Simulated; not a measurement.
## Sc2Si2O7 (C2/m): Si_Sc, q = +1

Aim: the structure, spin and electronic states of Si_Sc in Sc2Si2O7 (C2/m) with charge +1. The model is a cell of 88 host atoms with 1 Sc taken out and 1 Si put in.

Main program and level: unnamed code; plane-wave PAW DFT, PBEsol; relaxation and single points of a defect supercell at fixed charge in a uniform background.

### Step 1. The starting structure

The cell holds 88 atoms: 15 Sc, 17 Si and 56 O. Its edges and angles: a = 10.679 Å, b = 10.679 Å, c = 9.390 Å, α = 97.6°, β = 97.6°, γ = 105.3°. It derives from Sc2Si2O7 (space group C2/m). Nearest the centre at fractional (0.655, 0.345, 0.500): Si56 at 0.00 Å, O5 at 2.07 Å, O83 at 2.07 Å, O65 at 2.09 Å, O55 at 2.09 Å, O62 at 2.17 Å, O52 at 2.17 Å, Sc57 at 3.23 Å. The cell carries charge +1.

Structure file:

```xyz
88
Lattice="6.4794 -8.4892 -0.0015 6.4794 8.4892 -0.0015 -2.0569 0.0000 9.1623" Properties=species:S:1:pos:R:3 pbc="T T T"
Sc    3.2397    1.6168   -0.0007
Sc    3.2397   -1.6168   -0.0007
Si    1.0461    0.0000    1.8655
Si    4.4048    0.0000    2.7142
O     4.1369   -1.3483    3.6095
O     1.3140   -1.3483    0.9702
O     1.3140    1.3483    0.9702
O     4.1369    1.3483    3.6095
O    -0.5142    0.0000    2.2906
O     3.6212    0.0000    1.2753
O     1.8298    0.0000    3.3044
Sc    2.2112    1.6168    4.5804
Sc    2.2112   -1.6168    4.5804
Si    0.0176    0.0000    6.4466
Si    3.3764    0.0000    7.2953
O     3.1085   -1.3483    8.1906
O     0.2855   -1.3483    5.5514
O     0.2855    1.3483    5.5514
O     3.1085    1.3483    8.1906
O    -1.5427    0.0000    6.8717
O     2.5927    0.0000    5.8564
O     0.8013    0.0000    7.8855
Sc    6.4794    5.8614   -0.0015
Sc    6.4794    2.6279   -0.0015
Si    4.2858    4.2446    1.8647
Si    7.6445    4.2446    2.7135
O     7.3766    2.8964    3.6087
O     4.5537    2.8964    0.9695
O     4.5537    5.5929    0.9695
O     7.3766    5.5929    3.6087
O     2.7255    4.2446    2.2898
O     6.8609    4.2446    1.2745
O     5.0695    4.2446    3.3036
Sc    5.4509    5.8614    4.5797
Sc    5.4509    2.6279    4.5797
Si    3.2573    4.2446    6.4459
Si    6.6161    4.2446    7.2946
O     6.3482    2.8964    8.1899
O     3.5252    2.8964    5.5506
O     3.5252    5.5929    5.5506
O     6.3482    5.5929    8.1899
O     1.6970    4.2446    6.8710
O     5.8324    4.2446    5.8557
O     4.0410    4.2446    7.8848
Sc    6.4794   -2.6279   -0.0015
Sc    6.4794   -5.8614   -0.0015
Si    4.2858   -4.2446    1.8647
Si    7.6445   -4.2446    2.7135
O     7.3766   -5.5929    3.6087
O     4.5537   -5.5929    0.9695
O     4.5537   -2.8964    0.9695
O     7.3766   -2.8964    3.6087
O     2.7255   -4.2446    2.2898
O     6.8609   -4.2446    1.2745
O     5.0695   -4.2446    3.3036
Si    5.4509   -2.6279    4.5797
Sc    5.4509   -5.8614    4.5797
Si    3.2573   -4.2446    6.4459
Si    6.6161   -4.2446    7.2946
O     6.3482   -5.5929    8.1899
O     3.5252   -5.5929    5.5506
O     3.5252   -2.8964    5.5506
O     6.3482   -2.8964    8.1899
O     1.6970   -4.2446    6.8710
O     5.8324   -4.2446    5.8557
O     4.0410   -4.2446    7.8848
Sc    9.7191    1.6168   -0.0022
Sc    9.7191   -1.6168   -0.0022
Si    7.5255    0.0000    1.8640
Si   10.8842    0.0000    2.7127
O    10.6164   -1.3483    3.6080
O     7.7934   -1.3483    0.9687
O     7.7934    1.3483    0.9687
O    10.6164    1.3483    3.6080
O     5.9652    0.0000    2.2891
O    10.1006    0.0000    1.2738
O     8.3092    0.0000    3.3029
Sc    8.6906    1.6168    4.5789
Sc    8.6906   -1.6168    4.5789
Si    6.4970    0.0000    6.4451
Si    9.8558    0.0000    7.2939
O     9.5879   -1.3483    8.1891
O     6.7649   -1.3483    5.5499
O     6.7649    1.3483    5.5499
O     9.5879    1.3483    8.1891
O     4.9367    0.0000    6.8702
O     9.0721    0.0000    5.8550
O     7.2807    0.0000    7.8841
```

Known beforehand: the electronic dielectric constant, principal values (3.42, 3.63, 3.74), and the static one, principal values (9.15, 10.01, 12.25), computed on the host (DFPT, PBEsol).

The cell's shortest repeat is 9.4 Å.

### Step 2. Relaxing the atoms, PBEsol

Each atom starts 0.05 Å or so off its site in a random direction: a symmetric start keeps its symmetry, and would miss off-centre moves and Jahn–Teller distortions. Forces are taken at the zone centre alone. The cell holds 1 electron fewer than the neutral one, with a uniform background that keeps it neutral on the whole.

File qp1.relax/input.yaml:

```yaml
crystal:
  lattice:
    - [3.23970323, -4.24461095, -0.00073811]
    - [3.23970323, 4.24461095, -0.00073811]
    - [-1.02847496, 0.0, 4.58114321]
  atoms:
    - { symbol: Sc, position: [0.30955155, 0.69044845, 0.0] }
    - { symbol: Sc, position: [0.69044845, 0.30955155, 0.0] }
    - { symbol: Si, position: [0.22609823, 0.22609823, 0.40727972] }
    - { symbol: Si, position: [0.77390177, 0.77390177, 0.59272028] }
    - { symbol: O, position: [0.92239683, 0.60475754, 0.78813992] }
    - { symbol: O, position: [0.39524246, 0.07760317, 0.21186008] }
    - { symbol: O, position: [0.07760317, 0.39524246, 0.21186008] }
    - { symbol: O, position: [0.60475754, 0.92239683, 0.78813992] }
    - { symbol: O, position: [0.0, 0.0, 0.5] }
    - { symbol: O, position: [0.60309076, 0.60309076, 0.27857104] }
    - { symbol: O, position: [0.39690924, 0.39690924, 0.72142896] }
  supercell: [2, 2, 2]
  defects: [{ substitution: { at: 55, symbol: Si } }]
total_charge: 1
basis:
  ecutwfc: 420
  xc_grid: 2
hamiltonian:
  xc: pbesol
kpoints:
  mp_grid: { grid: [1, 1, 1] }
scf:
  occupations: { method: fixed }
  max_iter: 100
output:
  forces: true
  charged_corrections:
    epsilon: [[3.73, 0.0, 0.05], [0.0, 3.63, 0.0], [0.05, 0.0, 3.43]]
    static_epsilon: [[12.14, 0.0, -0.56], [0.0, 10.01, 0.0], [-0.56, 0.0, 9.26]]
relax:
  f_tol: 0.02
  max_steps: 80
  random_displacement: { amplitude: 0.05, seed: 3772 }
checkpoint:
  write: "../qp1.relax.run"
  compress: false
  write_wavefunctions: true
  write_every: 100000
```

Command:

```console
$ dft run input.yaml --threads 4 --pin off --max-ram 6594MiB --backend cpu --events-out ev --progress --plain --runs-dir out
```

Numbers of over 12 decimals in the logs are rounded to 6 here.

What it wrote:

```text
[... repeated set-up lines and file paths are left out, and long positions are rounded to six places ...]
Engine: dft, aarch64-unknown-linux-gnu
Pseudopotentials: kind: paw
Pseudopotential: Sc, paw, valence charge 11, recommended cutoff 420 eV (normal), Sc.paw
Pseudopotential: Si, paw, valence charge 4, recommended cutoff 420 eV (normal), Si.paw
Pseudopotential: O, paw, valence charge 6, recommended cutoff 420 eV (normal), O.paw
Functional definition: PBEsol
  exchange = pbesol_x
  correlation = pbesol_c
Crystal: 88 atoms, lattice volume = 1007.894 Å³
Basis set: ecut = 420 eV, 19713 PW (Γ), exchange–correlation on 144×144×128 points (8 copies of the dense FFT grid, shifted against one another)
Bands: 372, of which v1, the nominal top of the filled ones, is band 284 counted from 1 (283 counted from 0)
Symmetry: 1 space group operations
k-points: 1
Non-local potential: Sc, projectors of the file, l = 0: 3, l = 1: 2, l = 2: 3, l = 3: 1
Non-local potential: Si, projectors of the file, l = 0: 2, l = 1: 2, l = 2: 2
Non-local potential: O, projectors of the file, l = 0: 2, l = 1: 2, l = 2: 1
PAW form: soft (Blöchl's): semilocal exchange-correlation on the pseudo side does not see the compensation charge
PAW frozen core: Sc, regenerated for the run's functional, and the local potential with it (the file was generated under x = pbe(κ = 0.804, μ = 0.219515), c = pbe(β = 0.066725))
PAW frozen core: Si, regenerated for the run's functional, and the local potential with it (the file was generated under x = pbe(κ = 0.804, μ = 0.219515), c = pbe(β = 0.066725))
PAW frozen core: O, regenerated for the run's functional, and the local potential with it (the file was generated under x = pbe(κ = 0.804, μ = 0.219515), c = pbe(β = 0.066725))
PAW one-centre angular grid: Sc, 590 points (default); XC on 64 Gauss nodes
PAW one-centre angular grid: Si, 110 points (default); XC on 64 Gauss nodes
PAW one-centre angular grid: O, 110 points (default); XC on 64 Gauss nodes
Initial density: superposition of atomic densities (neutral atoms scaled as one to the charged cell's electrons: chi_scale 0, normalization atom), corrected by the library's trained network
Initial wavefunctions: pseudopotential atomic-orbital guess
Functional: x = pbesol(κ = 0.804, μ = 0.123457), c = pbesol(β = 0.046)
SCF iter   1: F=—  HF=-73785.013558 eV  |F-HF|=—  |Δ(HF+E_count)|=         —  Δρ=1.21e-2  dr2=1.80e0  ethr=1.77e-3  ⟨swp⟩=5.0  Hψ=1121  notcnv=0  defer=86
preconditioner: auto → Resta (q_TF=auto, 2.480 Å⁻¹)  ε∞=4.0  [insulator: Δε(μ)=2.435 eV  Ē_g=15.778 eV  n_scr=258 (ndim 8)  ℏωp=27.1 eV  f_vac=0.046  ε∞_Penn≈4.0]
SCF iter   2: F=—  HF=-73784.543914 eV  |F-HF|=—  |Δ(HF+E_count)|=   4.70e-1  Δρ=3.47e-3  dr2=2.14e-1  ethr=3.17e-4  ⟨swp⟩=3.0  Hψ=551  notcnv=0  defer=86
SCF iter   3: F=—  HF=-73784.494832 eV  |F-HF|=—  |Δ(HF+E_count)|=   4.91e-2  Δρ=1.76e-3  dr2=5.28e-2  ethr=3.77e-5  ⟨swp⟩=3.0  Hψ=460  notcnv=0  defer=86
SCF iter   4: F=—  HF=-73784.479061 eV  |F-HF|=—  |Δ(HF+E_count)|=   1.58e-2  Δρ=6.10e-4  dr2=3.71e-3  ethr=9.30e-6  ⟨swp⟩=3.0  Hψ=506  notcnv=0  defer=86
SCF iter   5: F=—  HF=-73784.479795 eV  |F-HF|=—  |Δ(HF+E_count)|=   7.34e-4  Δρ=3.29e-4  dr2=9.32e-4  ethr=6.54e-7  ⟨swp⟩=2.0  Hψ=597  notcnv=0  defer=86
SCF iter   6: F=—  HF=-73784.479649 eV  |F-HF|=—  |Δ(HF+E_count)|=   1.46e-4  Δρ=8.54e-5  dr2=5.73e-5  ethr=1.64e-7  ⟨swp⟩=2.0  Hψ=512  notcnv=0  defer=86
SCF iter   7: F=—  HF=-73784.479662 eV  |F-HF|=—  |Δ(HF+E_count)|=   1.34e-5  Δρ=4.98e-5  dr2=2.06e-5  ethr=1.76e-9  ⟨swp⟩=4.0  Hψ=1166  notcnv=0
SCF iter   8: F=-73784.479663 eV  HF=-73784.479662 eV  |F-HF|=1.51e-7  |Δ(HF+E_count)|=   5.84e-8  Δρ=1.14e-5  dr2=1.16e-6  ethr=1.76e-9  ⟨swp⟩=4.0  Hψ=1052  notcnv=0
SCF 1 converged in 8 iterations: F = -73784.479663 eV  dr2 = 1.16e-6
  greatest PAW one-centre occupation: 0.998 electrons in one spin orbital (limit 2), on the Sc atom at site 1 (counted from 0), in its partial waves of l = 0
relax step   1: F+E_penalty+E_count = -73784.47966258 eV  Δ(F+E_penalty+E_count) = +0.000e0 eV  max|allowed force component| = 3.565e0 eV/Å  Δτ_max = 0.0000 Å  (8 SCF iters, dr2 threshold 1.00e-5 eV, accepted)
[... the SCF cycles and remarks between the steps are left out from here to the last step ...]
relax step   2: F+E_penalty+E_count = -73787.76043318 eV  Δ(F+E_penalty+E_count) = -3.281e0 eV  max|allowed force component| = 2.056e0 eV/Å  Δτ_max = 0.1659 Å  (6 SCF iters, dr2 threshold 1.00e-4 eV, accepted)
relax step   3: F+E_penalty+E_count = -73789.51889683 eV  Δ(F+E_penalty+E_count) = -1.758e0 eV  max|allowed force component| = 6.583e-1 eV/Å  Δτ_max = 0.2000 Å  (6 SCF iters, dr2 threshold 1.00e-4 eV, accepted)
relax step   4: F+E_penalty+E_count = -73789.68009040 eV  Δ(F+E_penalty+E_count) = -1.612e-1 eV  max|allowed force component| = 8.054e-1 eV/Å  Δτ_max = 0.2000 Å  (6 SCF iters, dr2 threshold 4.44e-5 eV, accepted)
relax step   5: F+E_penalty+E_count = -73789.72910071 eV  Δ(F+E_penalty+E_count) = -4.901e-2 eV  max|allowed force component| = 3.014e-1 eV/Å  Δτ_max = 0.1100 Å  (5 SCF iters, dr2 threshold 6.65e-5 eV, accepted)
relax step   6: F+E_penalty+E_count = -73789.72859436 eV  Δ(F+E_penalty+E_count) = +5.064e-4 eV  max|allowed force component| = 2.180e-1 eV/Å  Δτ_max = 0.0656 Å  (6 SCF iters, dr2 threshold 1.27e-5 eV, rejected (line search))
relax step   7: F+E_penalty+E_count = -73789.73770339 eV  Δ(F+E_penalty+E_count) = -8.603e-3 eV  max|allowed force component| = 6.628e-2 eV/Å  Δτ_max = 0.0317 Å  (8 SCF iters, accepted)
SCF iter   1: F=—  HF=-73789.740361 eV  |F-HF|=—  |Δ(HF+E_count)|=         —  Δρ=7.57e-4  dr2=4.06e-3  ethr=7.39e-6  ⟨swp⟩=5.0  Hψ=680  notcnv=0  defer=86
SCF iter   2: F=—  HF=-73789.739470 eV  |F-HF|=—  |Δ(HF+E_count)|=   8.91e-4  Δρ=3.98e-4  dr2=1.13e-3  ethr=7.15e-7  ⟨swp⟩=2.0  Hψ=647  notcnv=0  defer=86
SCF iter   3: F=—  HF=-73789.739195 eV  |F-HF|=—  |Δ(HF+E_count)|=   2.75e-4  Δρ=1.73e-4  dr2=2.32e-4  ethr=2.00e-7  ⟨swp⟩=2.0  Hψ=557  notcnv=0  defer=84
SCF iter   4: F=—  HF=-73789.739158 eV  |F-HF|=—  |Δ(HF+E_count)|=   3.63e-5  Δρ=3.48e-5  dr2=8.13e-6  ethr=4.09e-8  ⟨swp⟩=2.0  Hψ=513  notcnv=0  defer=83
SCF iter   5: F=—  HF=-73789.740308 eV  |F-HF|=—  |Δ(HF+E_count)|=   1.15e-3  Δρ=1.17e-5  dr2=1.17e-6  ethr=1.43e-9  ⟨swp⟩=2.0  Hψ=553  notcnv=0  defer=83
SCF iter   6: F=—  HF=-73789.740308 eV  |F-HF|=—  |Δ(HF+E_count)|=   3.46e-7  Δρ=5.96e-6  dr2=2.82e-7  ethr=2.06e-10  ⟨swp⟩=2.0  Hψ=513  notcnv=0  defer=83
SCF iter   7: F=-73789.740308 eV  HF=-73789.740308 eV  |F-HF|=1.53e-8  |Δ(HF+E_count)|=   1.33e-8  Δρ=1.92e-6  dr2=3.22e-8  ethr=1.76e-11  ⟨swp⟩=4.0  Hψ=1095  notcnv=0
SCF 8 converged in 7 iterations: F = -73789.740308 eV  dr2 = 3.22e-8
relax step   8: F+E_penalty+E_count = -73789.74030848 eV  Δ(F+E_penalty+E_count) = -2.605e-3 eV  max|allowed force component| = 1.229e-2 eV/Å  Δτ_max = 0.0207 Å  (7 SCF iters, accepted)
NSCF: frozen V_eff on 1 k-points
the band table was solved once a step of the walk had ended and its energy, with any forces and stress, was formed, with the checks that follow a solve (1648 applications of the Hamiltonian). They found nothing against the state; [...]
SCF converged after 7 iterations
Free energy (F): -73789.740308 eV
Harris-Foulkes:  -73789.740308 eV  (|F-HF|=1.53e-8)
Internal energy: -73789.740308 eV  (E = F + TS)
E sigma→0 (E₀):  -73789.740308 eV
Fermi energy:    6.058110 eV
--- Per-component energies (eV) ---
  E_band       = -3153.898030
  E_kinetic    = 14588.668839
  E_local      = -35217.066152  (includes V_loc(G=0)·N_el)
  E_nonlocal   = 4289.097892
  E_hartree    = 12493.100217
  E_xc         = -6608.605961
  E_vxc        = -8026.245323  (∫ρ·V_xc dr)
  E_paw        = -30998.402042  (= ΣΔE_a)
  E_vpaw       = -3774.695131  (= ΣTr[D̂ρ^β])
  E_aug_tail   = 0.141248  (compensation charges beyond the density's cutoff)
  E_ewald      = -32341.122379
  E_core_change = 4.448030  (= ΣΔE_core)
  E_smearing   = -0.000000  (= −TS)
  E_closure    = -0.000000  (closes the sum)
  E_deformation_potential = 15.919323  (in the stress; not in F)
  Σ components = -73789.740308   (vs F -73789.740308, Δ=0.00e0)
--- Forces (eV/Å), atoms counted from 1 ---
  atom   1  Sc     0.00488086     0.00213762    -0.00005679
  atom   2  Sc     0.00350294    -0.00500870    -0.00110798
  [... 2 atoms left out ...]
  atom   5  O      0.00637041    -0.00070656     0.00336447
  [... 42 atoms left out ...]
  atom  48  Si    -0.00349536     0.00472381    -0.00580622
  [... 3 atoms left out ...]
  atom  52  O     -0.00331665    -0.00761692    -0.00583031
  [... 2 atoms left out ...]
  atom  55  O     -0.00337945     0.00476953    -0.00502113
  atom  56  Si     0.00386116     0.00702464    -0.00399653
  atom  57  Sc     0.00097858     0.01046076     0.00317029
  atom  58  Si     0.00419236    -0.00026953     0.00598718
  [... 3 atoms left out ...]
  atom  62  O      0.00554993    -0.01228901     0.00965483
  [... 2 atoms left out ...]
  atom  65  O      0.00103639     0.00685557     0.00567903
  [... 17 atoms left out ...]
  atom  83  O     -0.00531118    -0.00007911    -0.00371085
  [... 5 atoms left out ...]
  max |Σ_I F_I| component: 1.01e-4 eV/Å
--- Charged-cell corrections in eV (Makov–Payne, q = +1.000 e, ε = [[12.140, 0.000, -0.560], [0.000, 10.010, 0.000], [-0.560, 0.000, 9.260]]) ---
  F (periodic)     = -73789.740308  (uncorrected; the corrections below are reported, never added to it)
  E_corr1          = +0.197349  (monopole, q²α_M/2ε̄L, of the cell on which ε is isotropic)
  F Makov-Payne    = -73789.542959  (F + E_corr1; no measured alignment; for a localised charge, not one spread in a band: unchecked)
  no potential alignment in this run, which stands beside a crystal: run the host's input off dft write-host-input, and read the two finished runs by dft place-levels (neither reads a slab, a wire or a sheet, whose cell leaves a vacuum)
--- Band table (eV) ---
  k-point 0: bands = ["-41.4174", "-41.4128", "-41.3675", "-41.2974", [... 364 left out ...] "14.7141", "14.7856", "14.9812", "15.1028"]
--- Relaxed structure (8 steps of the walk, 7 accepted, 0 SCFs on fresh bases) ---
  F+E_penalty+E_count = -73789.74030848 eV   max|allowed force component| = 1.229e-2 eV/Å
  atoms:
    - { symbol: Sc, position: [0.152058, 0.342149, 0.005442] }
    - { symbol: Sc, position: [0.345730, 0.154267, 0.001742] }
    [... 2 atoms left out ...]
    - { symbol: O, position: [0.499371, 0.323136, 0.395058] }
    [... 42 atoms left out ...]
    - { symbol: Si, position: [0.877515, 0.385696, 0.304279] }
    [... 3 atoms left out ...]
    - { symbol: O, position: [0.779633, 0.443871, 0.405893] }
    [... 2 atoms left out ...]
    - { symbol: O, position: [0.690162, 0.205576, 0.372642] }
    - { symbol: Si, position: [0.658907, 0.341160, 0.500705] }
    - { symbol: Sc, position: [0.847273, 0.153312, 0.500360] }
    - { symbol: Si, position: [0.615219, 0.122492, 0.697036] }
    [... 3 atoms left out ...]
    - { symbol: O, position: [0.556394, 0.219869, 0.595289] }
    [... 2 atoms left out ...]
    - { symbol: O, position: [0.794676, 0.310181, 0.628164] }
    [... 17 atoms left out ...]
    - { symbol: O, position: [0.675899, 0.499835, 0.606446] }
    [... 5 atoms left out ...]
```

It took 56 s on 4 threads of Arm Neoverse V2, shared host; peak memory 1.4 GiB.

Step by step:

| step | energy less that of the first step (eV) | largest force component (eV/Å) |
| --- | --- | --- |
| 1 | 0.0000 | 3.5653 |
| 2 | -3.2808 | 2.0564 |
| 3 | -5.0392 | 0.6583 |
| 4 | -5.2004 | 0.8054 |
| 5 | -5.2494 | 0.3014 |
| 6 | -5.2489 | 0.2180 |
| 7 | -5.2580 | 0.0663 |
| 8 | -5.2606 | 0.0123 |

Relaxation step 6 was tried and not accepted.

The atoms that moved most (Å, from the sites as typed, ahead of the random displacement, the mean shift of all atoms taken out):

| atom | dx | dy | dz | length |
| --- | --- | --- | --- | --- |
| O31 | -0.062 | 0.369 | 0.240 | 0.444 |
| O83 | -0.397 | -0.145 | 0.000 | 0.423 |
| O64 | 0.060 | 0.343 | -0.224 | 0.413 |
| O5 | 0.377 | -0.146 | 0.005 | 0.404 |
| O52 | -0.287 | 0.048 | 0.104 | 0.309 |
| O62 | 0.277 | 0.041 | -0.102 | 0.298 |
| O86 | -0.037 | 0.228 | 0.149 | 0.274 |
| O75 | 0.037 | 0.210 | -0.141 | 0.255 |

The largest force component ends at 0.0123 eV/Å, within the tolerance of 0.02 eV/Å. The energy fell by 5.26 eV, counted from the randomly displaced start.

Neighbours of Si56 at the end:

| atom | distance (Å) |
| --- | --- |
| O83 | 1.798 |
| O5 | 1.803 |
| O52 | 1.865 |
| O62 | 1.866 |
| O65 | 1.882 |
| O55 | 1.885 |
| Si58 | 3.142 |
| Si48 | 3.142 |
| Sc57 | 3.194 |

(Continued in part 2 of 2.)

[Logs are printed without paths, hosts, clocks, repeated set-up lines and the standing remarks that a program may print on its own settings, such as how far it seeks lower states.]

[Hosts, paths, dates, database ids (printed as entryN), source tags and the programs' standing remarks are cut or masked in the printed files.]

[A defect's name tells the site on which it was built; relaxed atoms can leave that site.]

[For some hosts the program warned that the k-mesh of the response run may be too coarse for force constants and the static dielectric constant; such warnings are not shown here.]
